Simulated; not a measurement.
## Na_Zn-H (0) in a 96-atom cell of ZnO (P6_3mc)

Wanted: the geometry of Na_Zn-H at charge 0 in ZnO (P6_3mc), and the states that it brings. We take a cell of 96 host atoms with 1 Na put on a site of the host and 1 H added.

Program: an electronic-structure code. Level of theory: plane-wave PAW DFT, PBE; relaxation and single points of a defect supercell. Results are calculated unless marked as measured.

### 1. The starting structure

The cell holds 97 atoms: 47 Zn, 48 O, 1 Na and 1 H. Cell: a = 11.360 Å, b = 11.360 Å, c = 10.586 Å, α = 90.0°, β = 90.0°, γ = 120.0°. It derives from ZnO (space group P6_3mc). Nearest the centre at fractional (0.500, 0.333, 0.499): Na52 at 0.00 Å, O83 at 2.00 Å, O12 at 2.00 Å, O58 at 2.00 Å, O67 at 2.01 Å, H97 at 3.01 Å, Zn74 at 3.25 Å, Zn3 at 3.25 Å.

Known beforehand: the electronic dielectric constant, (5.21, 5.21, 5.27), and the static one, (10.55, 10.55, 11.59), computed on the host (DFPT, PBE).

The cell's shortest repeat is 10.6 Å.

The total moment is held at 2 μB.

### 2. Relaxation, PBE

Each atom starts 0.05 Å or so off its site in a random direction: a symmetric start keeps its symmetry, and would miss off-centre moves and Jahn–Teller distortions. Forces are taken at the zone centre alone. The moment is locked at 2 μB to get this spin state; other moments, where tried, are runs of their own.

File q0_M2.relax_smeared/input.yaml:

```yaml
crystal:
  lattice:
    - [9.83804582, 5.67999829, 0.0]
    - [-9.83804572, 5.67999846, 0.0]
    - [0.0, 0.0, 10.58613899]
  atoms:
    - { symbol: Zn, position: [0.0, 0.16666667, 0.24922452] }
    - { symbol: Zn, position: [0.16666667, 0.0, 0.24922452] }
    - { symbol: Zn, position: [0.33333333, 0.33333333, 0.24922452] }
[... 1 atom line left out ...]
    - { symbol: Zn, position: [0.16666667, 0.16666667, 0.49922452] }
    - { symbol: Zn, position: [0.33333333, 0.0, 0.49922452] }
[... 1 atom line left out ...]
    - { symbol: O, position: [0.16666667, 0.16666667, 0.18877548] }
    - { symbol: O, position: [0.33333333, 0.0, 0.18877548] }
    - { symbol: O, position: [0.0, 0.16666667, 0.43877548] }
    - { symbol: O, position: [0.16666667, 0.0, 0.43877548] }
    - { symbol: O, position: [0.33333333, 0.33333333, 0.43877548] }
[... 1 atom line left out ...]
    - { symbol: Zn, position: [0.16666667, 0.0, 0.74922452] }
    - { symbol: Zn, position: [0.33333333, 0.33333333, 0.74922452] }
[... 4 atom lines left out ...]
    - { symbol: O, position: [0.16666667, 0.16666667, 0.68877548] }
    - { symbol: O, position: [0.33333333, 0.0, 0.68877548] }
[... 2 atom lines left out ...]
    - { symbol: O, position: [0.33333333, 0.33333333, 0.93877548] }
[... 5 atom lines left out ...]
    - { symbol: Zn, position: [0.33333333, 0.5, 0.49922452] }
[... 2 atom lines left out ...]
    - { symbol: O, position: [0.33333333, 0.5, 0.18877548] }
    - { symbol: O, position: [0.0, 0.66666667, 0.43877548] }
[... 10 atom lines left out ...]
    - { symbol: O, position: [0.33333333, 0.5, 0.68877548] }
[... 3 atom lines left out ...]
    - { symbol: Zn, position: [0.5, 0.16666667, 0.24922452] }
[... 1 atom line left out ...]
    - { symbol: Zn, position: [0.83333333, 0.33333333, 0.24922452] }
    - { symbol: Na, position: [0.5, 0.33333333, 0.49922452] }
    - { symbol: Zn, position: [0.66666667, 0.16666667, 0.49922452] }
[... 1 atom line left out ...]
    - { symbol: O, position: [0.5, 0.33333333, 0.18877548] }
    - { symbol: O, position: [0.66666667, 0.16666667, 0.18877548] }
[... 1 atom line left out ...]
    - { symbol: O, position: [0.5, 0.16666667, 0.43877548] }
[... 1 atom line left out ...]
    - { symbol: O, position: [0.83333333, 0.33333333, 0.43877548] }
    - { symbol: Zn, position: [0.5, 0.16666667, 0.74922452] }
[... 1 atom line left out ...]
    - { symbol: Zn, position: [0.83333333, 0.33333333, 0.74922452] }
[... 3 atom lines left out ...]
    - { symbol: O, position: [0.5, 0.33333333, 0.68877548] }
    - { symbol: O, position: [0.66666667, 0.16666667, 0.68877548] }
[... 1 atom line left out ...]
    - { symbol: O, position: [0.5, 0.16666667, 0.93877548] }
[... 2 atom lines left out ...]
    - { symbol: Zn, position: [0.5, 0.66666667, 0.24922452] }
    - { symbol: Zn, position: [0.66666667, 0.5, 0.24922452] }
[... 2 atom lines left out ...]
    - { symbol: Zn, position: [0.66666667, 0.66666667, 0.49922452] }
    - { symbol: Zn, position: [0.83333333, 0.5, 0.49922452] }
[... 1 atom line left out ...]
    - { symbol: O, position: [0.66666667, 0.66666667, 0.18877548] }
    - { symbol: O, position: [0.83333333, 0.5, 0.18877548] }
    - { symbol: O, position: [0.5, 0.66666667, 0.43877548] }
    - { symbol: O, position: [0.66666667, 0.5, 0.43877548] }
[... 1 atom line left out ...]
    - { symbol: Zn, position: [0.5, 0.66666667, 0.74922452] }
    - { symbol: Zn, position: [0.66666667, 0.5, 0.74922452] }
[... 5 atom lines left out ...]
    - { symbol: O, position: [0.66666667, 0.66666667, 0.68877548] }
    - { symbol: O, position: [0.83333333, 0.5, 0.68877548] }
[... 1 atom line left out ...]
    - { symbol: O, position: [0.66666667, 0.5, 0.93877548] }
[... 1 atom line left out ...]
    - { symbol: H, position: [0.248679, 0.333334, 0.407979] }
  host:
    repeats: [2, 2, 2]
    atoms:
      - { symbol: Zn, position: [0.0, 0.33333333, 0.49844904] }
      - { symbol: Zn, position: [0.33333333, 0.0, 0.49844904] }
      # ... 10 more atoms of the perfect host
basis:
  ecutwfc: 420
  xc_grid: 2
hamiltonian:
  xc: pbe
kpoints:
  mp_grid: { grid: [1, 1, 1] }
magnetization:
  spin_polarized: true
  initial_magnetization: 2
  spin_locking: { lock_magnetization: hard }
scf:
  occupations: { method: fermi_dirac, width: 0.01 }
  max_iter: 60
output:
  forces: true
  charged_corrections:
    epsilon: [5.21, 5.21, 5.27]
    static_epsilon: [10.55, 10.55, 11.59]
    defect_position: [0.5, 0.333333, 0.499225]
relax:
  f_tol: 0.01
  max_steps: 80
  random_displacement: { amplitude: 0.05, seed: 4042 }
checkpoint:
  write: "../q0_M2.relax_smeared.run"
  compress: false
  write_wavefunctions: true
  write_every: 100000
```

Command:

```bash
$ dft run input.yaml --threads 4 --pin off --max-ram 7536MiB --backend cpu --events-out ev --progress --plain --runs-dir out
```

Numbers of over 12 decimals in the logs are rounded to 6 here.

The log of the run:

```text
[... repeated set-up lines and file paths are left out, and long positions are rounded to six places ...]
Engine: dft, aarch64-unknown-linux-gnu
Pseudopotentials: kind: paw
Pseudopotential: Zn, paw, valence charge 12, recommended cutoff 420 eV (normal), Zn.paw
Pseudopotential: O, paw, valence charge 6, recommended cutoff 420 eV (normal), O.paw
Pseudopotential: Na, paw, valence charge 9, recommended cutoff 420 eV (normal), Na.paw
Pseudopotential: H, paw, valence charge 1, recommended cutoff 420 eV (normal), H.paw
Functional definition: PBE
  parameter kappa = 0.804
  parameter beta = 0.066725
  exchange = pbe_x(kappa = kappa, mu = beta*pi^2/3)
  correlation = pbe_c(beta = beta)
Crystal: 97 atoms, lattice volume = 1183.109 Å³
Basis set: ecut = 420 eV, 23045 PW (Γ), exchange–correlation on 160×160×144 points (8 copies of the dense FFT grid, shifted against one another)
Bands: 529, of which v1, the nominal top of the filled ones, is band 431 counted from 1 (430 counted from 0)
Symmetry: 1 space group operations
k-points: 1
Non-local potential: Zn, projectors of the file, l = 0: 2, l = 1: 2, l = 2: 3, l = 3: 1
Non-local potential: O, projectors of the file, l = 0: 2, l = 1: 2, l = 2: 1
Non-local potential: Na, projectors of the file, l = 0: 3, l = 1: 2, l = 2: 1
Non-local potential: H, projectors of the file, l = 0: 2, l = 1: 1
PAW form: soft (Blöchl's): semilocal exchange-correlation on the pseudo side does not see the compensation charge
PAW one-centre angular grid: Zn, 590 points (default); XC on 64 Gauss nodes
PAW one-centre angular grid: O, 110 points (default); XC on 64 Gauss nodes
PAW one-centre angular grid: Na, 110 points (default); XC on 64 Gauss nodes
PAW one-centre angular grid: H, 110 points (default); XC on 64 Gauss nodes
Initial density: superposition of atomic densities (chi_scale 0.1, normalization cell, long waves kept (reshape's long-wave potential 0.06 eV rms))
Starting moments: Σ|m| = 2 μB on 97 of 97 sites
Initial wavefunctions: pseudopotential atomic-orbital guess
Functional: x = pbe(κ = 0.804, μ = 0.219515), c = pbe(β = 0.066725)
SCF iter   1: F=—  HF=-184770.936308 eV  |F-HF|=—  |Δ(HF+E_count)|=         —  Δρ=5.18e-2 (↑4.87e-2 ↓5.18e-2)  dr2=6.72e1  dr2_m=3.42e-2  M=2.000 μB ∫|m|=2.000 μB  β_m=0.30  ethr=3.10e-3  ⟨swp⟩=5.0  Hψ=4230  notcnv=0  defer=54
preconditioner: auto → Kerker (q_TF=auto, 2.588 Å⁻¹)  [metal: Δε(μ)=0.012 eV  Ē_g=13.792 eV  σ=0.010 eV  W_gap=0.30  n_scr=332 (ndim 8)  ℏωp=31.7 eV  f_vac=0.001  D(μ)=53.97/eV (n_scr^D=464)]
spin=Collinear: Kerker preconditioning applied to the charge; magnetization (m = ρ↑ − ρ↓) channel mixes plain (no charge-response kernel on spin).
SCF iter   2: F=—  HF=-184755.639805 eV  |F-HF|=—  |Δ(HF+E_count)|=    1.53e1  Δρ=2.91e-2 (↑2.72e-2 ↓2.91e-2)  dr2=2.50e1  dr2_m=1.45e-2  M=2.000 μB ∫|m|=2.000 μB  β_m=0.44  ethr=3.10e-3  ⟨swp⟩=2.0  Hψ=1992  notcnv=0  defer=178
SCF iter   3: F=—  HF=-184748.646855 eV  |F-HF|=—  |Δ(HF+E_count)|=    6.99e0  Δρ=1.11e-2 (↑1.05e-2 ↓1.11e-2)  dr2=5.96e0  dr2_m=1.89e-3  M=2.000 μB ∫|m|=2.002 μB  β_m=0.56  ethr=2.91e-3  ⟨swp⟩=2.0  Hψ=2091  notcnv=0  defer=178
SCF iter   4: F=—  HF=-184747.158995 eV  |F-HF|=—  |Δ(HF+E_count)|=    1.49e0  Δρ=3.64e-3 (↑3.55e-3 ↓3.64e-3)  dr2=1.17e0  dr2_m=3.53e-4  M=2.000 μB ∫|m|=2.005 μB  β_m=0.78  ethr=6.92e-4  ⟨swp⟩=2.0  Hψ=1756  notcnv=0  defer=178
SCF iter   5: F=—  HF=-184747.339454 eV  |F-HF|=—  |Δ(HF+E_count)|=   1.80e-1  Δρ=2.17e-3 (↑1.64e-3 ↓2.17e-3)  dr2=2.83e-1  dr2_m=2.60e-3  M=2.000 μB ∫|m|=2.006 μB  β_m=0.74  ethr=1.36e-4  ⟨swp⟩=2.0  Hψ=2094  notcnv=0  defer=178
SCF iter   6: F=—  HF=-184747.318001 eV  |F-HF|=—  |Δ(HF+E_count)|=   2.15e-2  Δρ=1.04e-3 (↑9.41e-4 ↓1.04e-3)  dr2=2.01e-1  dr2_m=1.68e-4  M=2.000 μB ∫|m|=2.006 μB  β_m=0.77  ethr=3.28e-5  ⟨swp⟩=2.0  Hψ=1760  notcnv=0  defer=178
SCF iter   7: F=—  HF=-184747.308991 eV  |F-HF|=—  |Δ(HF+E_count)|=   9.01e-3  Δρ=7.94e-4 (↑5.04e-4 ↓7.94e-4)  dr2=6.46e-2  dr2_m=8.21e-4  M=2.000 μB ∫|m|=2.007 μB  β_m=0.80  ethr=2.33e-5  ⟨swp⟩=2.0  Hψ=1760  notcnv=0  defer=178
SCF iter   8: F=—  HF=-184747.299570 eV  |F-HF|=—  |Δ(HF+E_count)|=   9.42e-3  Δρ=5.56e-4 (↑4.08e-4 ↓5.56e-4)  dr2=2.29e-2  dr2_m=1.87e-4  M=2.000 μB ∫|m|=2.008 μB  β_m=0.74  ethr=7.50e-6  ⟨swp⟩=2.0  Hψ=1760  notcnv=0  defer=178
SCF iter   9: F=—  HF=-184747.296424 eV  |F-HF|=—  |Δ(HF+E_count)|=   3.15e-3  Δρ=3.37e-4 (↑2.61e-4 ↓3.37e-4)  dr2=1.01e-2  dr2_m=1.09e-4  M=2.000 μB ∫|m|=2.009 μB  β_m=0.75  ethr=2.65e-6  ⟨swp⟩=2.0  Hψ=1662  notcnv=0  defer=178
SCF iter  10: F=—  HF=-184747.296558 eV  |F-HF|=—  |Δ(HF+E_count)|=   1.34e-4  Δρ=1.72e-4 (↑1.53e-4 ↓1.72e-4)  dr2=3.00e-3  dr2_m=1.05e-5  M=2.000 μB ∫|m|=2.010 μB  β_m=0.72  ethr=1.17e-6  ⟨swp⟩=2.0  Hψ=1760  notcnv=0  defer=178
SCF iter  11: F=—  HF=-184747.296815 eV  |F-HF|=—  |Δ(HF+E_count)|=   2.57e-4  Δρ=1.13e-4 (↑1.00e-4 ↓1.13e-4)  dr2=1.05e-3  dr2_m=7.43e-6  M=2.000 μB ∫|m|=2.010 μB  β_m=0.67  ethr=3.48e-7  ⟨swp⟩=2.0  Hψ=1746  notcnv=0  defer=178
SCF iter  12: F=—  HF=-184747.298093 eV  |F-HF|=—  |Δ(HF+E_count)|=   1.28e-3  Δρ=6.68e-5 (↑5.28e-5 ↓6.68e-5)  dr2=4.84e-4  dr2_m=7.27e-6  M=2.000 μB ∫|m|=2.010 μB  β_m=0.75  ethr=1.22e-7  ⟨swp⟩=2.0  Hψ=1806  notcnv=0  defer=178
SCF iter  13: F=—  HF=-184747.298103 eV  |F-HF|=—  |Δ(HF+E_count)|=   1.05e-5  Δρ=4.10e-5 (↑4.08e-5 ↓4.10e-5)  dr2=1.74e-4  dr2_m=1.46e-7  M=2.000 μB ∫|m|=2.010 μB  β_m=0.70  ethr=5.61e-8  ⟨swp⟩=2.0  Hψ=1781  notcnv=0  defer=178
SCF iter  14: F=—  HF=-184747.298074 eV  |F-HF|=—  |Δ(HF+E_count)|=   2.91e-5  Δρ=1.79e-5 (↑1.57e-5 ↓1.79e-5)  dr2=4.96e-5  dr2_m=1.01e-7  M=2.000 μB ∫|m|=2.010 μB  β_m=0.78  ethr=2.02e-8  ⟨swp⟩=2.0  Hψ=1638  notcnv=0  defer=178
SCF iter  15: F=—  HF=-184747.298071 eV  |F-HF|=—  |Δ(HF+E_count)|=   3.33e-6  Δρ=1.48e-5 (↑1.28e-5 ↓1.48e-5)  dr2=2.12e-5  dr2_m=6.12e-8  M=2.000 μB ∫|m|=2.010 μB  β_m=0.76  ethr=5.76e-9  ⟨swp⟩=2.0  Hψ=1642  notcnv=0  defer=178
SCF iter  16: F=—  HF=-184747.298071 eV  |F-HF|=—  |Δ(HF+E_count)|=   9.81e-8  Δρ=1.13e-5 (↑8.93e-6 ↓1.13e-5)  dr2=1.00e-5  dr2_m=6.63e-8  M=2.000 μB ∫|m|=2.010 μB  β_m=0.71  ethr=2.46e-9  ⟨swp⟩=2.0  Hψ=1813  notcnv=0  defer=178
SCF iter  17: F=—  HF=-184747.298070 eV  |F-HF|=—  |Δ(HF+E_count)|=   6.99e-7  Δρ=6.38e-6 (↑4.28e-6 ↓6.38e-6)  dr2=2.14e-6  dr2_m=4.34e-8  M=2.000 μB ∫|m|=2.010 μB  β_m=0.83  ethr=2.90e-10  ⟨swp⟩=2.0  Hψ=3558  notcnv=0
SCF iter  18: F=—  HF=-184747.298070 eV  |F-HF|=—  |Δ(HF+E_count)|=   1.63e-8  Δρ=5.83e-6 (↑3.53e-6 ↓5.83e-6)  dr2=1.74e-6  dr2_m=2.61e-8  M=2.000 μB ∫|m|=2.010 μB  β_m=0.70  ethr=2.49e-10  ⟨swp⟩=3.0  Hψ=2693  notcnv=0
SCF iter  19: F=-184747.298070 eV  HF=-184747.298070 eV  |F-HF|=3.16e-7  |Δ(HF+E_count)|=   1.82e-7  Δρ=2.63e-6 (↑1.76e-6 ↓2.63e-6)  dr2=4.57e-7  dr2_m=7.88e-9  M=2.000 μB ∫|m|=2.010 μB  ethr=2.01e-10  ⟨swp⟩=3.0  Hψ=2633  notcnv=0
SCF 1 converged in 19 iterations: F = -184747.298070 eV  dr2 = 4.57e-7
  greatest PAW one-centre occupation: 1.001 electrons in one spin orbital (limit 2), on the Na atom at site 51 (counted from 0), in its partial waves of l = 1
relax step   1: F+E_penalty+E_count = -184747.29806979 eV  Δ(F+E_penalty+E_count) = +0.000e0 eV  max|allowed force component| = 2.230e0 eV/Å  Δτ_max = 0.0000 Å  (19 SCF iters, dr2 threshold 2.50e-6 eV, accepted)
[... the SCF cycles and remarks between the steps are left out from here to the last step ...]
relax step   2: F+E_penalty+E_count = -184749.13014306 eV  Δ(F+E_penalty+E_count) = -1.832e0 eV  max|allowed force component| = 1.550e0 eV/Å  Δτ_max = 0.1332 Å  (9 SCF iters, dr2 threshold 1.00e-4 eV, accepted)
relax step   3: F+E_penalty+E_count = -184750.33082419 eV  Δ(F+E_penalty+E_count) = -1.201e0 eV  max|allowed force component| = 4.235e-1 eV/Å  Δτ_max = 0.1949 Å  (9 SCF iters, dr2 threshold 1.00e-4 eV, accepted)
relax step   4: F+E_penalty+E_count = -184750.43036113 eV  Δ(F+E_penalty+E_count) = -9.954e-2 eV  max|allowed force component| = 8.482e-1 eV/Å  Δτ_max = 0.2000 Å  (10 SCF iters, dr2 threshold 1.34e-5 eV, accepted)
relax step   5: F+E_penalty+E_count = -184750.47287413 eV  Δ(F+E_penalty+E_count) = -4.251e-2 eV  max|allowed force component| = 8.021e-2 eV/Å  Δτ_max = 0.0444 Å  (7 SCF iters, dr2 threshold 5.37e-5 eV, accepted)
relax step   6: F+E_penalty+E_count = -184750.47588714 eV  Δ(F+E_penalty+E_count) = -3.013e-3 eV  max|allowed force component| = 8.549e-3 eV/Å  Δτ_max = 0.0316 Å  (11 SCF iters, dr2 threshold 4.02e-7 eV, accepted)
iter 1 solved again at ethr=1.36e-11 eV; its pass at ethr=3.10e-3 eV (dr2=1.17e-7 eV) is discarded
SCF iter   1: F=—  HF=-184750.475887 eV  |F-HF|=—  |Δ(HF+E_count)|=         —  Δρ=9.92e-7 (↑9.18e-7 ↓9.92e-7)  dr2=1.17e-7  dr2_m=3.97e-10  M=2.000 μB ∫|m|=2.005 μB  β_m=0.30  ethr=1.36e-11  ⟨swp⟩=1.0  Hψ=2940  notcnv=0  defer=178
SCF iter   2: F=-184750.475887 eV  HF=-184750.475887 eV  |F-HF|=6.59e-8  |Δ(HF+E_count)|=   4.89e-9  Δρ=6.69e-7 (↑6.47e-7 ↓6.69e-7)  dr2=9.44e-8  dr2_m=1.92e-10  M=2.000 μB ∫|m|=2.005 μB  ethr=1.16e-11  ⟨swp⟩=2.0  Hψ=2696  notcnv=0
SCF 7 converged in 2 iterations: F = -184750.475887 eV  dr2 = 9.44e-8
relax step   7: F+E_penalty+E_count = -184750.47588716 eV  Δ(F+E_penalty+E_count) = -1.639e-8 eV  max|allowed force component| = 8.547e-3 eV/Å  Δτ_max = 0.0000 Å  (2 SCF iters, accepted)
NSCF: frozen V_eff on 1 k-points
the band table was solved once a step of the walk had ended and its energy, with any forces and stress, was formed, with the checks that follow a solve (3425 applications of the Hamiltonian). They found nothing against the state; [...]
SCF converged after 2 iterations
Magnetization: 2.0000 μB (432.0000 up, 430.0000 down)
Absolute magnetization: 2.0057 μB (∫|ρ↑−ρ↓|, with the PAW one-centre terms)
Spin contamination: 0.0002 ħ² per cell (⟨S²⟩ above its minimum at these occupations)
Per-site moments (μB) at R_I (Å): [(0.00640972, 0.817236), (0.00702955, 0.820287), (0.00583032, 0.801876), [... 94 left out ...]
Free energy (F): -184750.475887 eV
Harris-Foulkes:  -184750.475887 eV  (|F-HF|=6.59e-8)
Internal energy: -184750.462496 eV  (E = F + TS)
E sigma→0 (E₀):  -184750.469191 eV
Entropy (-TS):   -0.013392 eV (-0.138 meV/atom)
Fermi energy:    7.067555 (↑ 8.724428, ↓ 6.685210) eV
--- Per-component energies (eV) ---
  E_band       = 969.334040
  E_kinetic    = 14655.568773
  E_local      = -97201.396094  (includes V_loc(G=0)·N_el)
  E_nonlocal   = 31530.061071
  E_hartree    = 39834.666393
  E_xc         = -9981.790374
  E_vxc        = -6955.012629  (∫ρ·V_xc dr)
  E_paw        = -93953.263620  (= ΣΔE_a)
  E_vpaw       = -20729.320372  (= ΣTr[D̂ρ^β])
  E_aug_tail   = 0.098758  (compensation charges beyond the density's cutoff)
  E_ewald      = -69634.407402
  E_smearing   = -0.013392  (= −TS)
  E_closure    = 0.000000  (closes the sum)
  Σ components = -184750.475887   (vs F -184750.475887, Δ=0.00e0)
--- Forces (eV/Å), atoms counted from 1 ---
  atom   1  Zn     0.00216996     0.00096016     0.00061788
  atom   2  Zn    -0.00020860     0.00074654    -0.00027154
  atom   3  Zn     0.00854743     0.00466468     0.00367070
  [... 8 atoms left out ...]
  atom  12  O     -0.00078292     0.00017748    -0.00122328
  [... 2 atoms left out ...]
  atom  15  Zn     0.00197827    -0.00008502    -0.00142225
  [... 36 atoms left out ...]
  atom  52  Na    -0.00087938    -0.00067981     0.00159128
  [... 5 atoms left out ...]
  atom  58  O     -0.00068862    -0.00031148     0.00150869
  [... 8 atoms left out ...]
  atom  67  O      0.00109642     0.00145637     0.00201849
  [... 6 atoms left out ...]
  atom  74  Zn    -0.00269043    -0.00289362    -0.00024557
  [... 8 atoms left out ...]
  atom  83  O     -0.00016172     0.00032500     0.00259995
  [... 2 atoms left out ...]
  atom  86  Zn    -0.00175936    -0.00149447     0.00121491
  [... 10 atoms left out ...]
  atom  97  H     -0.00431261     0.00062347     0.00308888
  max |Σ_I F_I| component: 7.04e-5 eV/Å
--- Band table (eV) ---
  k-point 0 ↑: bands = ["-42.6136", "-14.6091", "-14.5684", "-14.5657", [... 521 left out ...] "16.1270", "16.1775", "16.5215", "16.6216"]
  k-point 0 ↓: bands = ["-42.6118", "-14.6072", "-14.5657", "-14.5636", [... 521 left out ...] "16.1634", "16.2125", "16.5539", "16.6524"]
--- Relaxed structure (7 steps of the walk, 7 accepted, 0 SCFs on fresh bases) ---
  F+E_penalty+E_count = -184750.47588716 eV   max|allowed force component| = 8.547e-3 eV/Å
  atoms:
    - { symbol: Zn, position: [-0.001301, 0.165057, 0.247691] }
    - { symbol: Zn, position: [0.167768, -0.000791, 0.248508] }
    - { symbol: Zn, position: [0.336577, 0.333663, 0.226679] }
    [... 8 atoms left out ...]
    - { symbol: O, position: [0.295060, 0.333536, 0.424900] }
    [... 2 atoms left out ...]
    - { symbol: Zn, position: [0.334633, 0.333672, 0.755001] }
    [... 36 atoms left out ...]
    - { symbol: Na, position: [0.488751, 0.333620, 0.492875] }
    [... 5 atoms left out ...]
    - { symbol: O, position: [0.498752, 0.152411, 0.432557] }
    [... 8 atoms left out ...]
    - { symbol: O, position: [0.498549, 0.333643, 0.704055] }
    [... 6 atoms left out ...]
    - { symbol: Zn, position: [0.671321, 0.503265, 0.248746] }
    [... 8 atoms left out ...]
    - { symbol: O, position: [0.679945, 0.514850, 0.432528] }
    [... 2 atoms left out ...]
    - { symbol: Zn, position: [0.666045, 0.499076, 0.748466] }
    [... 10 atoms left out ...]
    - { symbol: H, position: [0.211752, 0.333123, 0.399390] }
```

It took 5.6 min on 4 threads of Arm Neoverse V1, shared host; peak memory 3.7 GiB.

The steps of the relaxation:

```
step  energy less that of the first step (eV)  largest force component (eV/Å)
   1                                   0.0000                          2.2304
   2                                  -1.8321                          1.5497
   3                                  -3.0328                          0.4235
   4                                  -3.1323                          0.8482
   5                                  -3.1748                          0.0802
   6                                  -3.1778                          0.0085
   7                                  -3.1778                          0.0085
```

The atoms that moved most (Å, from the sites as typed, ahead of the random displacement, the mean shift of all atoms taken out):

```
atom      dx      dy      dz  length
 O12  -0.377  -0.219  -0.143   0.459
 H97  -0.359  -0.213  -0.087   0.427
 Zn5   0.057  -0.208   0.116   0.245
Zn30  -0.151   0.151   0.113   0.242
 Zn3   0.030   0.018  -0.235   0.238
 O58   0.130  -0.091  -0.062   0.170
 O83  -0.014   0.157  -0.062   0.170
 O67  -0.016  -0.009   0.165   0.166
```

The largest force component ends at 0.0085 eV/Å, within the tolerance of 0.01 eV/Å. The energy fell by 3.18 eV, counted from the randomly displaced start.

The atoms nearest to the centre after the run:

```
atom  distance (Å)
Na52         0.146
 O58         2.166
 O67         2.168
 O83         2.171
 O12         2.459
Zn61         3.239
Zn86         3.242
Zn53         3.261
Zn78         3.264
Zn49         3.281
Zn74         3.285
 O55         3.286
Zn15         3.297
 Zn6         3.307
Zn77         3.313
```

Neighbours of the added atoms: H97: O12 0.98, O10 2.22, Zn5 2.22 Å.

(Part 1 of 2 ends here.)

[Logs are printed without paths, hosts, clocks, repeated set-up lines and the standing remarks that a program may print on its own settings, such as how far it seeks lower states.]

[Hosts, paths, dates, database ids (printed as entryN), source tags and the programs' standing remarks are cut or masked in the printed files.]

[A defect's name tells the site on which it was built; relaxed atoms can leave that site.]

[For some hosts the program warned that the k-mesh of the response run may be too coarse for force constants and the static dielectric constant; such warnings are not shown here.]
